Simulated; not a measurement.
# Bands by layer and vacuum level of the (100) face of K2S (18-atom slab), part 2 of 3

Aim: the bands that angle-resolved photoemission would see on the (100) face of K2S (18-atom slab), and the vacuum level.

DFT, PBEsol, plane-wave PAW, default files, scalar-relativistic.

So far: The starting structure; Bands by layer.

### Step 2. Bands by layer (continued)

A(k,E), bottom over k along the path and E. Zero: Fermi level.

Ten even steps from '0' (0.01 eV⁻¹) to '9' (4.23 eV⁻¹), each cell a mean:
```
767766677666677667666556776667
886566533466777766677665335667
345765533468886456435654335788
554334699877667843465457997766
014566654434555675687655554345
244454322331010124311243223211
964311111113222333323211111232
443222211223212333333322112331
013100011100243223332000110003
000221000002211110001210000121
000001222220000000000022222100
000000000000000000000000000000
221111233222222111111112332222
666777655666666777777776556666
000000000000000000000000000000
000000000000000000000000000000
000000000000000000000000000000
000000000000000000000000000000
000000000000000000000000000000
000000000000000000000000000000
000000000000000000000000000000
000000000000000000000000000000
```
Columns: k along the path (Å⁻¹) from 0 to 3.40 (not evenly spaced); rows upwards: E (eV) from -7.7 to 5.7.

Peaks of A(k,E) at the labelled points: for each region the eleven nearest the zero at most, each over 6 % of that point's highest, and the highest may be left out; weight and spread sum the levels within three half widths or 0.3 eV, so near peaks share levels. Peaks of the spectral function, the first 40 of 189 rows:

```csv
point,weight on,E (eV),A (1/eV),weight near the peak,rms spread of levels (eV)
"(½,0)",total,-2.14,4.033,1,0
"(½,0)",total,-1.68,7.243,2,0
"(½,0)",total,-1.16,9.029,3,0.055
"(½,0)",total,-0.76,11,5,0.121
"(½,0)",total,-0.52,9.629,6,0.16
"(½,0)",total,-0.12,10.14,5,0.14
"(½,0)",total,0.98,3.729,1,0
"(½,0)",total,1.52,4.456,2,0.109
"(½,0)",total,1.74,5.229,4,0.182
"(½,0)",total,1.94,7.618,3,0.103
"(½,0)",total,2.28,4.226,1,0
"(½,0)",top,-0.52,3.5,1.173,0.097
"(½,0)",top,-0.12,4.197,2.114,0.094
"(½,0)",top,0.04,4.204,2.113,0.094
"(½,0)",top,3.66,0.615,0.186,0
"(½,0)",top,5.24,3.259,1.016,0.006
"(½,0)",middle,-1.68,1.065,0.267,0
"(½,0)",middle,-1.14,4.578,1.351,0.014
"(½,0)",middle,-0.74,4.673,1.584,0.071
"(½,0)",middle,-0.38,1.625,0.526,0.095
"(½,0)",middle,2.3,0.288,0.049,0
"(½,0)",middle,2.8,2.921,0.892,0
"(½,0)",middle,3.16,1.116,0.276,0
"(½,0)",middle,4.1,0.425,0.093,0
"(½,0)",middle,4.8,3.217,1.042,0.043
"(½,0)",middle,5.26,2.81,0.802,0.026
"(½,0)",bottom,-2.58,5.78,1.773,0
"(½,0)",bottom,-2.14,2.852,0.799,0
"(½,0)",bottom,-1.7,0.481,0.086,0
"(½,0)",bottom,0.98,3.146,0.912,0
"(½,0)",bottom,1.52,3.984,1.896,0.109
"(½,0)",bottom,1.74,4.721,3.824,0.181
"(½,0)",bottom,1.94,6.905,2.883,0.103
"(½,0)",bottom,3.6,5.399,1.628,0
"(½,0)",bottom,4.1,2.642,0.685,0
"(½,0)",bottom,4.56,2.83,0.932,0.11
"(½,0)",bottom,4.9,5.829,2.044,0.059
Γ,total,-2.24,6.911,2,0
Γ,total,-1.84,4.23,1,0
Γ,total,-1.34,10.27,3,0.019
```

The DOS has structure finer than the step of the table below, so its rows give means over 2 eV, whole bins alone (the curve runs from -30.0 to 5.42 eV). Peaks (eV: height): total -15.5: 32.7, -14.2: 30.2, -13.2: 33.9, -12.2: 30.1; S 3p -2.4: 9.73, -1.6: 11.2, -0.5: 20.1, -0.1: 26.7; K 3p -15.5: 32.4, -14.2: 29.8, -13.2: 33.3, -12.2: 29.7; S 3s -11.5: 6.73, -10.7: 6.89, -10.1: 6.67, -9.7: 10.3; K 4s 2.6: 2.58, 4.1: 3.17, 4.8: 4.88, 5.2: 4.61.

* holds the states left over by the projection beside any projected weight of its own. Table of DOS by E, zero at the Fermi level; means over each step; values in states/eV/cell:

```csv
E (eV),total,S 3p,K 3p,S 3s,K 4s,K 4p*,K 3s
-28,2.29,0.00515,5.8e-5,3.4e-4,0.0208,0,2.27
-26,0,0,0,0,0,0,0
-24,0,0,0,0,0,0,0
-22,0,0,0,0,0,0,0
-20,0,0,0,0,0,0,0
-18,0,0,0,0,0,0,0
-16,6.00,0.0107,5.95,0.0123,0.0224,0,0
-14,16.7,0.0729,16.4,0.117,0.100,0,0
-12,14.3,0.0652,13.1,0.997,0.137,0.00338,0
-10,5.00,7.5e-4,0.00802,4.36,0.338,0.291,0
-8,3.6e-5,0,0,3.3e-5,0,0,0
-6,0,0,0,0,0,0,0
-4,4.1e-4,3.1e-4,0,0,8.1e-5,0,0
-2,7.63,6.61,0,0.0230,0.740,0.259,0
0,11.6,9.64,0,0.0427,1.26,0.628,0
2,4.52,0.204,0,0.100,1.44,2.78,0
4,14.0,0.446,0,0.201,2.86,10.5,0
```

This run's widths, added to any smearing of the DOS itself: Gaussian 0.15 eV, Lorentzian 0.05 eV plus 0.08 an eV of depth. Intensity against binding energy, zero at the Fermi level; values in % of the maximum within 13 eV:

```csv
binding energy (eV),21.2 eV,100 eV,1486.7 eV,5414.7 eV
-1,0.457,0.530,0.793,0.948
0,60.8,62.3,31.9,17.1
1,15.0,6.20,16.7,14.2
2,3.21,1.49,4.47,4.38
3,0.996,0.692,2.10,2.49
4,0.161,0.451,1.34,1.87
5,0.0765,0.529,1.59,2.31
6,0.0460,0.707,2.13,3.19
7,0.0311,1.07,3.20,5.00
8,0.0225,2.02,6.02,10.2
9,-,7.41,22.3,42.9
10,-,11.8,40.0,83.6
11,-,10.6,29.3,45.8
12,-,44.6,80.1,66.6
13,-,26.7,92.0,79.1
14,-,10.5,54.0,49.6
15,-,5.63,31.6,29.8
16,-,3.38,19.4,18.9
17,-,1.49,7.30,7.96
18,-,0.933,4.23,5.35
19,-,0.693,3.11,4.59
20,-,0.578,2.65,4.53
21,-,0.531,2.54,4.94
22,-,0.535,2.69,5.81
23,-,0.596,3.14,7.33
24,-,0.738,4.02,9.94
25,-,1.03,5.72,14.6
26,-,1.68,9.25,24.1
27,-,3.29,17.7,46.0
28,-,7.25,38.4,100
29,-,8.71,56.3,156
```

Maxima picked by a test of local sharpness, so broad peaks and shoulders can be missing; peaks within 0.45 eV of a curve's cut are left out. Valence peaks, by row:

```csv
photon energy (eV),binding energy (eV),height (% of the maximum within 13 eV),main shell,its share (%)
21.2,2.4,6.452,S 3p,99.32
21.2,0.1,100,S 3p,99.9
100,28.65,9.309,K 3s,98.81
100,12.25,51.88,K 3p,96.86
100,9.6,16.58,S 3s,85.85
100,0.1,100,S 3p,99.64
1487,29,56.34,K 3s,99.44
1487,12.45,100,K 3p,94.66
1487,9.6,49.13,S 3s,88.78
1487,2.4,8.473,S 3p,84.17
1487,0.45,33.47,S 3p,91.58
1487,0.1,52.83,S 3p,97.24
5415,29.15,157.3,K 3s,99.77
5415,12.7,80.96,K 3p,86.51
5415,9.65,100,S 3s,94.85
5415,2.45,8.165,S 3p,63.42
5415,0.5,23.63,S 3p,72.36
5415,0.15,28.35,S 3p,88.06
```

From the Fermi level. Planar mean, electrostatic potential against z:

z (Å), planar mean, electrostatic potential (eV) and a bar from the least value:
```
        0       4.20 #########################
        1       3.13 #######################
        2       2.70 ######################
        3       2.67 ######################
        4       2.50 ######################
        5       1.81 ####################
        6      -0.62 ###############
        7      -7.65 
        8      -0.24 ################
        9      -1.01 ##############
       10      -1.57 #############
       11      -5.16 #####
       12       0.29 #################
       13       0.25 #################
       14      -3.79 ########
       15      -1.54 #############
       16       0.12 #################
       17       1.68 ####################
       18      -5.23 #####
       19       1.09 ###################
       20       0.69 ##################
       21       0.07 #################
       22      -3.72 ########
       23       1.00 ###################
       24       2.10 #####################
       25      -2.67 ###########
       26      -1.55 #############
       27       1.76 ####################
       28       5.99 #############################
       29       6.35 ##############################
       30       6.37 ##############################
       31       6.37 ##############################
       32       6.37 ##############################
       33       5.62 ############################
       34       4.55 ##########################
```

Shapes are the site's partial DOS without matrix elements, which overweights lines from ligand s bands. Table of intensity by emission energy less the core level's binding energy, zero at the Fermi level; read off at these points; values in % of the unpolarised maximum:

```csv
emission energy less the core level's binding energy (eV),S K-beta,"S K-beta, E along x","S K-beta, E along y","S K-beta, E along z","S L2,3"
-29.0,0.0868,0.0898,0.0898,0.0793,0.125
-28.0,0.0771,0.0798,0.0798,0.0703,0.137
-27.0,0.0654,0.0667,0.0667,0.0612,0.150
-26.0,0.0615,0.0620,0.0620,0.0587,0.169
-25.0,0.0625,0.0626,0.0626,0.0603,0.193
-24.0,0.0661,0.0660,0.0660,0.0642,0.223
-23.0,0.0716,0.0713,0.0713,0.0697,0.260
-22.0,0.0788,0.0785,0.0785,0.0769,0.309
-21.0,0.0880,0.0877,0.0877,0.0859,0.373
-20.0,0.100,0.0996,0.0996,0.0977,0.459
-19.0,0.116,0.116,0.116,0.114,0.583
-18.0,0.140,0.140,0.140,0.137,0.769
-17.0,0.183,0.182,0.182,0.179,1.09
-16.0,0.272,0.272,0.272,0.266,1.76
-15.0,0.419,0.420,0.420,0.410,3.03
-14.0,0.656,0.663,0.663,0.637,5.70
-13.0,0.848,0.865,0.865,0.806,10.9
-12.0,0.695,0.726,0.726,0.623,27.6
-11.0,0.476,0.487,0.487,0.444,54.5
-10.0,0.457,0.458,0.458,0.444,96.4
-9.0,0.529,0.527,0.527,0.519,52.6
-8.0,0.672,0.668,0.668,0.661,10.9
-7.0,0.919,0.912,0.912,0.907,4.32
-6.0,1.37,1.36,1.36,1.35,2.37
-5.0,2.32,2.30,2.30,2.30,1.51
-4.0,5.17,5.13,5.13,5.16,1.06
-3.0,21.4,21.3,21.3,21.4,0.948
-2.0,50.1,50.1,50.1,49.7,1.09
-1.0,90.4,90.1,90.1,89.2,1.84
-0.6,99.8,98.5,98.5,98.2,2.07
0.0,71.6,68.9,68.9,68.5,1.09
1.0,11.8,11.3,11.3,11.2,0.337
```

Shapes are the site's partial DOS without matrix elements, which overweights lines from ligand s bands. Emission peaks, by row:

```csv
line,energy (eV),height (%)
S K-beta,-0.6,100
"S K-beta, E along x",-0.6,98.72
"S K-beta, E along y",-0.6,98.72
"S K-beta, E along z",-0.6,98.35
"S L2,3",-9.8,100
```

Table of broadened DOS, unweighted empty DOS by E, zero at the Fermi level; read off at these points:

```csv
E (eV),"broadened DOS, unweighted empty DOS (states/eV/cell)"
-0.93,2.5e-4
-0.72,0.00862
-0.62,0.0371
-0.42,0.375
-0.33,0.883
-0.12,2.70
-0.03,3.55
0.07,3.89
0.17,3.62
0.28,2.95
0.47,1.72
0.57,1.50
0.78,1.82
0.88,2.22
1.07,3.04
1.27,3.20
1.38,3.04
1.57,2.88
1.68,3.02
1.88,3.27
1.98,3.28
2.17,3.66
2.27,4.23
2.48,5.86
2.58,6.64
2.77,7.98
2.98,9.46
3.08,10.2
3.27,11.2
3.38,11.4
3.58,12.0
3.67,12.3
3.88,12.8
3.98,13.0
4.17,13.1
4.28,13.2
4.47,14.4
4.58,15.8
4.78,19.2
```

The spectra weight each projected shell by its atomic cross section (Dirac–Hartree–Slater) and angular factor, for linear light with the analyser at 30° from the polarisation. Broadening, on top of any smearing of the DOS itself: a Gaussian of 0.15 eV and a Lorentzian of 0.05 eV plus 0.08 times the binding energy (full widths), Fermi edge at 300 K. Each atom is damped by exp[−depth/(λ cos θ)], θ = 60° from the normal, λ from the universal curve. Curves are cut 10 eV under the photon energy, above any shell that the free atom's threshold puts out of reach, or at the lower edge of the window: 8.7 eV at 21.2 eV, 30 eV at 100 eV, 30 eV at 1486.7 eV and 30 eV at 5414.7 eV. A star in tables and legends marks shells that hold the states left over by the projection (0.7 % of the filled ones), a stand-in for orbitals that the files don't project on. Dipole terms alone, which is rough above 3 keV; no background, satellites or final-state effects.

Share of each shell in the spectrum's area (%), by photon energy:

```csv
shell,21.2 eV,100 eV,1486.7 eV,5414.7 eV
S 3s,0.0,10.9,14.6,22.5
S 3p,99.6,26.0,7.8,3.0
K 3s,0.0,12.5,26.5,47.7
K 3p,0.0,50.4,50.7,25.9
```

The window's lower edge cuts through K 3s, so the shares at energies that reach it are artefacts of the cut.

Regions along c: top from 24.4 to 30.7 Å, middle from 14.5 to 19.1 Å, bottom from 3.0 to 9.8 Å.

States with weight above 0.08 nearest the zero at (½,0) of the zone, within the window kept, -2.8 to 6.0 eV (levels that the program groups as degenerate share a row):

```csv
E (eV),"weight, total","weight, top","weight, middle","weight, bottom"
-1.26,1.00,0.00,0.02,0.00
-1.15,2.00,0.01,1.33,0.01
-0.78,2.00,0.19,0.49,0.00
-0.73,1.00,0.00,0.94,0.00
-0.52,2.00,0.98,0.15,0.00
-0.36,1.00,0.00,0.35,0.00
-0.13,2.00,0.94,0.03,0.00
-0.04,1.00,0.19,0.00,0.00
0.06,1.00,0.99,0.00,0.00
0.97,1.00,0.00,0.00,0.91
```

The largest force component on a free atom is 0.017 eV/Å, so the atoms are at rest for these settings too. At the Fermi level the DOS is 21.16 states/eV a cell, and on the broadened curves S 3p holds 89 % of the total there.

Measured cost: 1.8 min on 8 threads of Arm Neoverse V2, shared host (SCF, states at listed k-points and DOS, PBEsol, K2S, 18 atoms, k-mesh 8×8×1, cutoff 420 eV).

(Continued in part 3 of 3.)

[Logs are printed without paths, hosts, clocks, repeated set-up lines and the standing remarks that a program may print on its own settings, such as how far it seeks lower states.]

[Hosts, paths, dates, database ids (printed as entryN), source tags and the programs' standing remarks are cut or masked in the printed files.]

[Maps of the electrostatic potential energy from the program leave out the sawtooth potential of an applied field or a dipole correction, so their vacuum need not be flat; work functions include it.]
